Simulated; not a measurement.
# Charge state +1 of H_i (bond centre, by Cl) in CsGeCl3 (R3m)

Aim: the structure, spin and electronic states of H_i (bond centre, by Cl) in CsGeCl3 (R3m) with charge +1. The model is a cell of 40 host atoms with 1 H put in.

Method: plane-wave PAW DFT, PBEsol; relaxation and single points of a defect supercell at fixed charge in a uniform background.

### Step 1. The structure

The cell holds 41 atoms: 8 Cs, 8 Ge, 24 Cl and 1 H. Its edges and angles: a = 10.572 Å, b = 10.572 Å, c = 10.572 Å, α = 89.7°, β = 89.7°, γ = 89.7°. It derives from CsGeCl3 (space group R3m). Nearest the centre at fractional (0.253, 0.753, 0.366): H41 at 0.00 Å, Ge12 at 1.19 Å, Cl13 at 1.24 Å, Cl15 at 2.74 Å, Cl14 at 2.74 Å, Cl35 at 3.13 Å, Cl4 at 3.13 Å, Cs11 at 3.93 Å. The cell carries charge +1.

As a file:

```xyz
41
Lattice="7.4566 4.3051 6.1350 -7.4566 4.3051 6.1350 0.0000 -8.6102 6.1350" Properties=species:S:1:pos:R:3 pbc="T T T"
Cs    0.0000    0.0000    9.1600
Ge    0.0000    0.0000    4.6722
Cl    0.0000   -2.0391    5.9905
Cl   -1.7659    1.0195    5.9905
Cl    1.7659    1.0195    5.9905
Cs    0.0000   -4.3051   12.2275
Ge    0.0000   -4.3051    7.7397
Cl    0.0000   -6.3442    9.0580
Cl   -1.7659   -3.2856    9.0580
Cl    1.7659   -3.2856    9.0580
Cs   -3.7283    2.1525   12.2275
Ge   -3.7283    2.1525    7.7397
Cl   -3.7283    0.1135    9.0580
Cl   -5.4942    3.1721    9.0580
Cl   -1.9624    3.1721    9.0580
Cs   -3.7283   -2.1525   15.2950
Ge   -3.7283   -2.1525   10.8071
Cl   -3.7283   -4.1916   12.1254
Cl   -5.4942   -1.1330   12.1254
Cl   -1.9624   -1.1330   12.1254
Cs    3.7283    2.1525   12.2275
Ge    3.7283    2.1525    7.7397
Cl    3.7283    0.1135    9.0580
Cl    1.9624    3.1721    9.0580
Cl    5.4942    3.1721    9.0580
Cs    3.7283   -2.1525   15.2950
Ge    3.7283   -2.1525   10.8071
Cl    3.7283   -4.1916   12.1254
Cl    1.9624   -1.1330   12.1254
Cl    5.4942   -1.1330   12.1254
Cs    0.0000    4.3051   15.2950
Ge    0.0000    4.3051   10.8071
Cl    0.0000    2.2660   12.1254
Cl   -1.7659    5.3246   12.1254
Cl    1.7659    5.3246   12.1254
Cs    0.0000    0.0000   18.3625
Ge    0.0000    0.0000   13.8746
Cl    0.0000   -2.0391   15.1929
Cl   -1.7659    1.0195   15.1929
Cl    1.7659    1.0195   15.1929
H    -3.7283    1.1797    8.4182
```

Screening for the image-charge correction: ε∞ = (5.05, 5.05, 4.92), ε0 = (20.45, 20.45, 16.14), computed on the host (DFPT, PBEsol).

The cell's shortest repeat is 10.6 Å.

### Step 2. Geometry, PBEsol

Each atom starts 0.03 Å or so off its site in a random direction: a symmetric start keeps its symmetry, and would miss off-centre moves and Jahn–Teller distortions. Forces are taken at one point at (¼, ¼, ¼). The cell holds 1 electron fewer than the neutral one, with a uniform background that keeps it neutral on the whole.

Contents of qp1.relax/input.yaml:

```yaml
crystal:
  lattice:
    - [3.72831767, 2.15254521, 3.06748204]
    - [-3.72831767, 2.15254521, 3.06748204]
    - [0.0, -4.30509042, 3.06748204]
  atoms:
    - { symbol: Cs, position: [0.99539204, 0.99539204, 0.99539204] }
    - { symbol: Ge, position: [0.50771041, 0.50771041, 0.50771041] }
    - { symbol: Cl, position: [0.4930849, 0.4930849, 0.96672776] }
    - { symbol: Cl, position: [0.4930849, 0.96672776, 0.4930849] }
    - { symbol: Cl, position: [0.96672776, 0.4930849, 0.4930849] }
  supercell: [2, 2, 2]
  defects:
    - { interstitial: { symbol: H, position: [0.253061, 0.753061, 0.366043] } }
total_charge: 1
basis:
  ecutwfc: 420
  xc_grid: 2
hamiltonian:
  xc: pbesol
kpoints:
  mp_grid: { grid: [1, 1, 1], shift: [0.25, 0.25, 0.25] }
scf:
  occupations: { method: fixed }
  max_iter: 60
output:
  forces: true
  charged_corrections:
    epsilon: [5.05, 5.05, 4.92]
    static_epsilon: [20.45, 20.45, 16.14]
relax:
  f_tol: 0.02
  max_steps: 80
  random_displacement: { amplitude: 0.03, seed: 7045 }
checkpoint:
  write: "../qp1.relax.run"
  compress: false
  write_wavefunctions: true
  write_every: 100000
```

Run with:

```bash
> dft run input.yaml --threads 4 --pin off --max-ram 6594MiB --backend cpu --events-out ev --progress --plain --runs-dir out
```

Numbers of over 12 decimals in the logs are rounded to 6 here.

Output:

```text
[... repeated set-up lines and file paths are left out, and long positions are rounded to six places ...]
Engine: dft, aarch64-unknown-linux-gnu
Pseudopotentials: kind: paw
Pseudopotential: Cs, paw, valence charge 9, recommended cutoff 420 eV (normal), Cs.paw
Pseudopotential: Ge, paw, valence charge 14, recommended cutoff 420 eV (normal), Ge.paw
Pseudopotential: Cl, paw, valence charge 7, recommended cutoff 420 eV (normal), Cl.paw
Pseudopotential: H, paw, valence charge 1, recommended cutoff 420 eV (normal), H.paw
Functional definition: PBEsol
  exchange = pbesol_x
  correlation = pbesol_c
Crystal: 41 atoms, lattice volume = 1181.649 Å³
Basis set: ecut = 420 eV, 23073 PW (Γ), exchange–correlation on 144×144×144 points (8 copies of the dense FFT grid, shifted against one another)
Bands: 217, of which v1, the nominal top of the filled ones, is band 176 counted from 1 (175 counted from 0)
Symmetry: 1 space group operations
k-points: 1
Non-local potential: Cs, projectors of the file, l = 0: 3, l = 1: 2, l = 2: 2, l = 3: 2
Non-local potential: Ge, projectors of the file, l = 0: 2, l = 1: 2, l = 2: 3, l = 3: 1
Non-local potential: Cl, projectors of the file, l = 0: 2, l = 1: 2, l = 2: 2
Non-local potential: H, projectors of the file, l = 0: 2, l = 1: 1
PAW form: soft (Blöchl's): semilocal exchange-correlation on the pseudo side does not see the compensation charge
PAW frozen core: Cs, regenerated for the run's functional, and the local potential with it (the file was generated under x = pbe(κ = 0.804, μ = 0.219515), c = pbe(β = 0.066725))
PAW frozen core: Ge, regenerated for the run's functional, and the local potential with it (the file was generated under x = pbe(κ = 0.804, μ = 0.219515), c = pbe(β = 0.066725))
PAW frozen core: Cl, regenerated for the run's functional, and the local potential with it (the file was generated under x = pbe(κ = 0.804, μ = 0.219515), c = pbe(β = 0.066725))
PAW one-centre angular grid: Cs, 194 points (default); XC on 64 Gauss nodes
PAW one-centre angular grid: Ge, 590 points (default); XC on 64 Gauss nodes
PAW one-centre angular grid: Cl, 110 points (default); XC on 64 Gauss nodes
PAW one-centre angular grid: H, 110 points (default); XC on 64 Gauss nodes
Initial density: superposition of atomic densities (neutral atoms scaled as one to the charged cell's electrons: chi_scale 0, normalization atom), corrected by the library's trained network
Initial wavefunctions: pseudopotential atomic-orbital guess
Functional: x = pbesol(κ = 0.804, μ = 0.123457), c = pbesol(β = 0.046)
SCF iter   1: F=—  HF=-104243.064051 eV  |F-HF|=—  |Δ(HF+E_count)|=         —  Δρ=6.83e-3  dr2=1.49e0  ethr=1.77e-3  ⟨swp⟩=5.0  Hψ=693  notcnv=0  defer=36
preconditioner: auto → Resta (q_TF=auto, 2.230 Å⁻¹)  ε∞=3.4  [insulator: Δε(μ)=2.124 eV  Ē_g=11.047 eV  n_scr=250 (ndim 8)  ℏωp=17.3 eV  f_vac=0.037  ε∞_Penn≈3.4]
SCF iter   2: F=—  HF=-104242.669977 eV  |F-HF|=—  |Δ(HF+E_count)|=   3.94e-1  Δρ=2.94e-3  dr2=2.52e-1  ethr=4.22e-4  ⟨swp⟩=3.0  Hψ=368  notcnv=0  defer=39
SCF iter   3: F=—  HF=-104242.580500 eV  |F-HF|=—  |Δ(HF+E_count)|=   8.95e-2  Δρ=1.09e-3  dr2=2.15e-2  ethr=7.17e-5  ⟨swp⟩=3.0  Hψ=365  notcnv=0  defer=39
SCF iter   4: F=—  HF=-104242.573211 eV  |F-HF|=—  |Δ(HF+E_count)|=   7.29e-3  Δρ=3.97e-4  dr2=3.25e-3  ethr=6.12e-6  ⟨swp⟩=3.0  Hψ=415  notcnv=0  defer=39
SCF iter   5: F=—  HF=-104242.573034 eV  |F-HF|=—  |Δ(HF+E_count)|=   1.77e-4  Δρ=1.39e-4  dr2=3.76e-4  ethr=9.24e-7  ⟨swp⟩=2.0  Hψ=362  notcnv=0  defer=39
SCF iter   6: F=—  HF=-104242.573086 eV  |F-HF|=—  |Δ(HF+E_count)|=   5.21e-5  Δρ=3.96e-5  dr2=2.48e-5  ethr=1.07e-7  ⟨swp⟩=2.0  Hψ=361  notcnv=0  defer=39
SCF iter   7: F=-104242.573098 eV  HF=-104242.573098 eV  |F-HF|=7.47e-7  |Δ(HF+E_count)|=   1.22e-5  Δρ=1.41e-5  dr2=3.35e-6  ethr=2.84e-9  ⟨swp⟩=4.0  Hψ=749  notcnv=0
SCF 1 converged in 7 iterations: F = -104242.573098 eV  dr2 = 3.35e-6
  greatest PAW one-centre occupation: 0.999 electrons in one spin orbital (limit 2), on the Ge atom at site 11 (counted from 0), in its partial waves of l = 2
relax step   1: F+E_penalty+E_count = -104242.57309772 eV  Δ(F+E_penalty+E_count) = +0.000e0 eV  max|allowed force component| = 1.488e1 eV/Å  Δτ_max = 0.0000 Å  (7 SCF iters, dr2 threshold 1.00e-5 eV, accepted)
[... the SCF cycles and remarks between the steps are left out from here to the last step ...]
relax step   2: F+E_penalty+E_count = -104245.79082228 eV  Δ(F+E_penalty+E_count) = -3.218e0 eV  max|allowed force component| = 6.328e0 eV/Å  Δτ_max = 0.1993 Å  (5 SCF iters, dr2 threshold 1.00e-4 eV, accepted)
relax step   3: F+E_penalty+E_count = -104247.13151766 eV  Δ(F+E_penalty+E_count) = -1.341e0 eV  max|allowed force component| = 1.525e0 eV/Å  Δτ_max = 0.1948 Å  (5 SCF iters, dr2 threshold 1.00e-4 eV, accepted)
relax step   4: F+E_penalty+E_count = -104247.35306726 eV  Δ(F+E_penalty+E_count) = -2.215e-1 eV  max|allowed force component| = 5.132e-1 eV/Å  Δτ_max = 0.2000 Å  (5 SCF iters, dr2 threshold 1.00e-4 eV, accepted)
relax step   5: F+E_penalty+E_count = -104247.40414067 eV  Δ(F+E_penalty+E_count) = -5.107e-2 eV  max|allowed force component| = 2.755e-1 eV/Å  Δτ_max = 0.1074 Å  (5 SCF iters, dr2 threshold 1.65e-5 eV, accepted)
relax step   6: F+E_penalty+E_count = -104247.41137247 eV  Δ(F+E_penalty+E_count) = -7.232e-3 eV  max|allowed force component| = 3.098e-1 eV/Å  Δτ_max = 0.0978 Å  (5 SCF iters, dr2 threshold 8.59e-6 eV, accepted)
relax step   7: F+E_penalty+E_count = -104247.42567042 eV  Δ(F+E_penalty+E_count) = -1.430e-2 eV  max|allowed force component| = 8.914e-2 eV/Å  Δτ_max = 0.0624 Å  (4 SCF iters, dr2 threshold 2.77e-5 eV, accepted)
relax step   8: F+E_penalty+E_count = -104247.42903115 eV  Δ(F+E_penalty+E_count) = -3.361e-3 eV  max|allowed force component| = 9.342e-2 eV/Å  Δτ_max = 0.0224 Å  (6 SCF iters, dr2 threshold 6.58e-7 eV, accepted)
relax step   9: F+E_penalty+E_count = -104247.43147132 eV  Δ(F+E_penalty+E_count) = -2.440e-3 eV  max|allowed force component| = 7.264e-2 eV/Å  Δτ_max = 0.0250 Å  (6 SCF iters, dr2 threshold 7.23e-7 eV, accepted)
relax step  10: F+E_penalty+E_count = -104247.43576857 eV  Δ(F+E_penalty+E_count) = -4.297e-3 eV  max|allowed force component| = 5.489e-2 eV/Å  Δτ_max = 0.0530 Å  (6 SCF iters, dr2 threshold 3.19e-6 eV, accepted)
relax step  11: F+E_penalty+E_count = -104247.44465634 eV  Δ(F+E_penalty+E_count) = -8.888e-3 eV  max|allowed force component| = 4.458e-1 eV/Å  Δτ_max = 0.1951 Å  (7 SCF iters, dr2 threshold 1.72e-6 eV, accepted)
relax step  12: F+E_penalty+E_count = -104247.45099463 eV  Δ(F+E_penalty+E_count) = -6.338e-3 eV  max|allowed force component| = 1.322e-1 eV/Å  Δτ_max = 0.0490 Å  (4 SCF iters, dr2 threshold 1.00e-4 eV, accepted)
relax step  13: F+E_penalty+E_count = -104247.46550662 eV  Δ(F+E_penalty+E_count) = -1.451e-2 eV  max|allowed force component| = 1.157e-1 eV/Å  Δτ_max = 0.1449 Å  (7 SCF iters, dr2 threshold 1.54e-6 eV, accepted)
relax step  14: F+E_penalty+E_count = -104247.47275506 eV  Δ(F+E_penalty+E_count) = -7.248e-3 eV  max|allowed force component| = 1.124e-1 eV/Å  Δτ_max = 0.0279 Å  (5 SCF iters, dr2 threshold 1.18e-6 eV, accepted)
relax step  15: F+E_penalty+E_count = -104247.49061063 eV  Δ(F+E_penalty+E_count) = -1.786e-2 eV  max|allowed force component| = 1.775e-1 eV/Å  Δτ_max = 0.1782 Å  (6 SCF iters, dr2 threshold 9.67e-6 eV, accepted)
relax step  16: F+E_penalty+E_count = -104247.49819281 eV  Δ(F+E_penalty+E_count) = -7.582e-3 eV  max|allowed force component| = 4.282e-1 eV/Å  Δτ_max = 0.1930 Å  (5 SCF iters, dr2 threshold 2.98e-5 eV, accepted)
relax step  17: F+E_penalty+E_count = -104247.49971005 eV  Δ(F+E_penalty+E_count) = -1.517e-3 eV  max|allowed force component| = 3.006e-1 eV/Å  Δτ_max = 0.2000 Å  (5 SCF iters, dr2 threshold 1.00e-4 eV, accepted)
relax step  18: F+E_penalty+E_count = -104247.40142442 eV  Δ(F+E_penalty+E_count) = +9.829e-2 eV  max|allowed force component| = 7.175e-1 eV/Å  Δτ_max = 0.1764 Å  (6 SCF iters, dr2 threshold 4.45e-5 eV, rejected (line search))
relax step  19: F+E_penalty+E_count = -104247.51755817 eV  Δ(F+E_penalty+E_count) = -1.785e-2 eV  max|allowed force component| = 9.075e-2 eV/Å  Δτ_max = 0.0697 Å  (8 SCF iters, accepted)
relax step  20: F+E_penalty+E_count = -104247.51974474 eV  Δ(F+E_penalty+E_count) = -2.187e-3 eV  max|allowed force component| = 1.343e-2 eV/Å  Δτ_max = 0.0366 Å  (6 SCF iters, dr2 threshold 7.50e-7 eV, accepted)
relax step  21: F+E_penalty+E_count = -104247.51974481 eV  Δ(F+E_penalty+E_count) = -7.165e-8 eV  max|allowed force component| = 1.341e-2 eV/Å  Δτ_max = 0.0000 Å  (3 SCF iters, accepted)
SCF iter   1: F=—  HF=-104247.520524 eV  |F-HF|=—  |Δ(HF+E_count)|=         —  Δρ=5.39e-4  dr2=2.86e-3  ethr=9.90e-6  ⟨swp⟩=5.0  Hψ=485  notcnv=0  defer=39
SCF iter   2: F=—  HF=-104247.519883 eV  |F-HF|=—  |Δ(HF+E_count)|=   6.41e-4  Δρ=2.63e-4  dr2=5.75e-4  ethr=8.12e-7  ⟨swp⟩=2.0  Hψ=295  notcnv=0  defer=39
SCF iter   3: F=—  HF=-104247.519760 eV  |F-HF|=—  |Δ(HF+E_count)|=   1.22e-4  Δρ=3.85e-5  dr2=1.68e-5  ethr=1.63e-7  ⟨swp⟩=2.0  Hψ=313  notcnv=0  defer=36
SCF iter   4: F=—  HF=-104247.520201 eV  |F-HF|=—  |Δ(HF+E_count)|=   4.41e-4  Δρ=1.03e-5  dr2=1.63e-6  ethr=4.77e-9  ⟨swp⟩=2.0  Hψ=361  notcnv=0  defer=32
SCF iter   5: F=—  HF=-104247.520201 eV  |F-HF|=—  |Δ(HF+E_count)|=   2.25e-8  Δρ=4.27e-6  dr2=3.00e-7  ethr=4.63e-10  ⟨swp⟩=2.0  Hψ=361  notcnv=0  defer=32
SCF iter   6: F=-104247.520201 eV  HF=-104247.520201 eV  |F-HF|=1.36e-8  |Δ(HF+E_count)|=   1.18e-7  Δρ=1.45e-6  dr2=4.57e-8  ethr=2.84e-11  ⟨swp⟩=4.0  Hψ=705  notcnv=0
SCF 22 converged in 6 iterations: F = -104247.520201 eV  dr2 = 4.57e-8
relax step  22: F+E_penalty+E_count = -104247.52020130 eV  Δ(F+E_penalty+E_count) = -4.565e-4 eV  max|allowed force component| = 1.345e-2 eV/Å  Δτ_max = 0.0331 Å  (6 SCF iters, accepted)
NSCF: frozen V_eff on 1 k-points
the band table was solved once a step of the walk had ended and its energy, with any forces and stress, was formed, with the checks that follow a solve (1038 applications of the Hamiltonian). They found nothing against the state; [...]
SCF converged after 6 iterations
Free energy (F): -104247.520201 eV
Harris-Foulkes:  -104247.520201 eV  (|F-HF|=1.36e-8)
Internal energy: -104247.520201 eV  (E = F + TS)
E sigma→0 (E₀):  -104247.520201 eV
Fermi energy:    3.968215 eV
--- Per-component energies (eV) ---
  E_band       = -2424.951893
  E_kinetic    = 5875.641933
  E_local      = -32274.333461  (includes V_loc(G=0)·N_el)
  E_nonlocal   = 4270.198643
  E_hartree    = 13336.778979
  E_xc         = -4524.241088
  E_vxc        = -4437.330389  (∫ρ·V_xc dr)
  E_paw        = -71059.049666  (= ΣΔE_a)
  E_vpaw       = -2532.688638  (= ΣTr[D̂ρ^β])
  E_aug_tail   = 0.003489  (compensation charges beyond the density's cutoff)
  E_ewald      = -19882.898171
  E_core_change = 10.379141  (= ΣΔE_core)
  E_smearing   = -0.000000  (= −TS)
  E_closure    = -0.000000  (closes the sum)
  E_deformation_potential = 10.875366  (in the stress; not in F)
  Σ components = -104247.520201   (vs F -104247.520201, Δ=0.00e0)
--- Forces (eV/Å), atoms counted from 1 ---
  atom   1  Cs    -0.00137020     0.00143750    -0.00120893
  atom   2  Ge     0.00656071     0.00185370     0.00097693
  [... 1 atom left out ...]
  atom   4  Cl    -0.00374602    -0.00090094    -0.00052225
  [... 6 atoms left out ...]
  atom  11  Cs    -0.00007162    -0.00273217     0.00188615
  atom  12  Ge    -0.00116347    -0.01344944     0.00327233
  atom  13  Cl    -0.00006296    -0.00550318    -0.00504176
  atom  14  Cl    -0.00087984    -0.00438579     0.00394995
  atom  15  Cl     0.00180657    -0.00379187     0.00453225
  [... 15 atoms left out ...]
  atom  31  Cs     0.00127631     0.00163394    -0.00110046
  [... 3 atoms left out ...]
  atom  35  Cl     0.00384550    -0.00122434    -0.00080738
  [... 5 atoms left out ...]
  atom  41  H      0.00051173     0.00752475     0.00372844
  max |Σ_I F_I| component: 8.73e-5 eV/Å
--- Charged-cell corrections in eV (Makov–Payne, q = +1.000 e, ε = [20.450, 20.450, 16.140]) ---
  F (periodic)     = -104247.520201  (uncorrected; the corrections below are reported, never added to it)
  E_corr1          = +0.102366  (monopole, q²α_M/2ε̄L, of the cell on which ε is isotropic)
  F Makov-Payne    = -104247.417835  (F + E_corr1; no measured alignment; for a localised charge, not one spread in a band: unchecked)
  no potential alignment in this run, which stands beside a crystal: run the host's input off dft write-host-input, and read the two finished runs by dft place-levels (neither reads a slab, a wire or a sheet, whose cell leaves a vacuum)
--- Band table (eV) ---
  k-point 0: bands = ["-21.6687", "-21.6638", "-21.5616", "-21.5485", [... 209 left out ...] "10.1334", "10.2432", "10.2522", "10.2803"]
--- Relaxed structure (22 steps of the walk, 21 accepted, 0 SCFs on fresh bases) ---
  F+E_penalty+E_count = -104247.52020130 eV   max|allowed force component| = 1.345e-2 eV/Å
  atoms:
    - { symbol: Cs, position: [0.502127, 0.492543, 0.506267] }
    - { symbol: Ge, position: [0.257034, 0.255480, 0.256684] }
    [... 1 atom left out ...]
    - { symbol: Cl, position: [0.250420, 0.475832, 0.255945] }
    [... 6 atoms left out ...]
    - { symbol: Cs, position: [0.508443, 1.008198, 0.512263] }
    - { symbol: Ge, position: [0.272181, 0.771848, 0.215068] }
    - { symbol: Cl, position: [0.260144, 0.760042, 0.516595] }
    - { symbol: Cl, position: [0.245508, 0.975551, 0.229911] }
    - { symbol: Cl, position: [0.475824, 0.745013, 0.230156] }
    [... 15 atoms left out ...]
    - { symbol: Cs, position: [0.992764, 1.001848, 0.506271] }
    [... 3 atoms left out ...]
    - { symbol: Cl, position: [0.976068, 0.750324, 0.255864] }
    [... 5 atoms left out ...]
    - { symbol: H, position: [0.192763, 0.692776, 0.305435] }
```

It took 3.4 min on 4 threads of Arm Neoverse V1, shared host; peak memory 1.7 GiB; 13 min of CPU time.

Step by step:

| step | energy less that of the first step (eV) | largest force component (eV/Å) |
| --- | --- | --- |
| 1 | 0.0000 | 14.8846 |
| 2 | -3.2177 | 6.3278 |
| 3 | -4.5584 | 1.5254 |
| 4 | -4.7800 | 0.5132 |
| 5 | -4.8310 | 0.2755 |
| 6 | -4.8383 | 0.3098 |
| 7 | -4.8526 | 0.0891 |
| 8 | -4.8559 | 0.0934 |
| 9 | -4.8584 | 0.0726 |
| 10 | -4.8627 | 0.0549 |
| 11 | -4.8716 | 0.4458 |
| 12 | -4.8779 | 0.1322 |
| 13 | -4.8924 | 0.1157 |
| 14 | -4.8997 | 0.1124 |
| 15 | -4.9175 | 0.1775 |
| 16 | -4.9251 | 0.4282 |
| 17 | -4.9266 | 0.3006 |
| 18 | -4.8283 | 0.7175 |
| 19 | -4.9445 | 0.0907 |
| 20 | -4.9466 | 0.0134 |
| 21 | -4.9466 | 0.0134 |
| 22 | -4.9471 | 0.0135 |

Relaxation step 18 was tried and not accepted.

The atoms that moved most (Å, from the sites as typed, ahead of the random displacement, the mean shift of all atoms taken out):

| atom | dx | dy | dz | length |
| --- | --- | --- | --- | --- |
| H41 | -0.002 | 0.000 | -1.112 | 1.112 |
| Ge12 | 0.001 | 0.487 | -0.015 | 0.488 |
| Cl13 | -0.001 | -0.173 | 0.370 | 0.408 |
| Cl18 | 0.002 | -0.400 | 0.054 | 0.404 |
| Cs16 | 0.000 | 0.246 | 0.121 | 0.274 |
| Cs11 | 0.000 | -0.037 | 0.219 | 0.223 |
| Cl14 | 0.049 | 0.102 | -0.157 | 0.193 |
| Cl15 | -0.047 | 0.099 | -0.156 | 0.191 |

The largest force component ends at 0.0135 eV/Å, within the tolerance of 0.02 eV/Å. The energy fell by 4.95 eV, counted from the randomly displaced start.

Neighbours of H41 at the end:

| atom | distance (Å) |
| --- | --- |
| Ge12 | 1.519 |
| Cl35 | 2.427 |
| Cl4 | 2.429 |
| Cl13 | 2.457 |
| Cl18 | 3.107 |
| Cl14 | 3.142 |
| Cl15 | 3.144 |
| Cs21 | 3.625 |

Among the atoms that came to bonding distance: Cl18–Ge12 2.17 Å (from 2.86).

(Part 1 of 2 ends here.)

[Logs are printed without paths, hosts, clocks, repeated set-up lines and the standing remarks that a program may print on its own settings, such as how far it seeks lower states.]

[Hosts, paths, dates, database ids (printed as entryN), source tags and the programs' standing remarks are cut or masked in the printed files.]

[A defect's name tells the site on which it was built; relaxed atoms can leave that site.]

[For some hosts the program warned that the k-mesh of the response run may be too coarse for force constants and the static dielectric constant; such warnings are not shown here.]
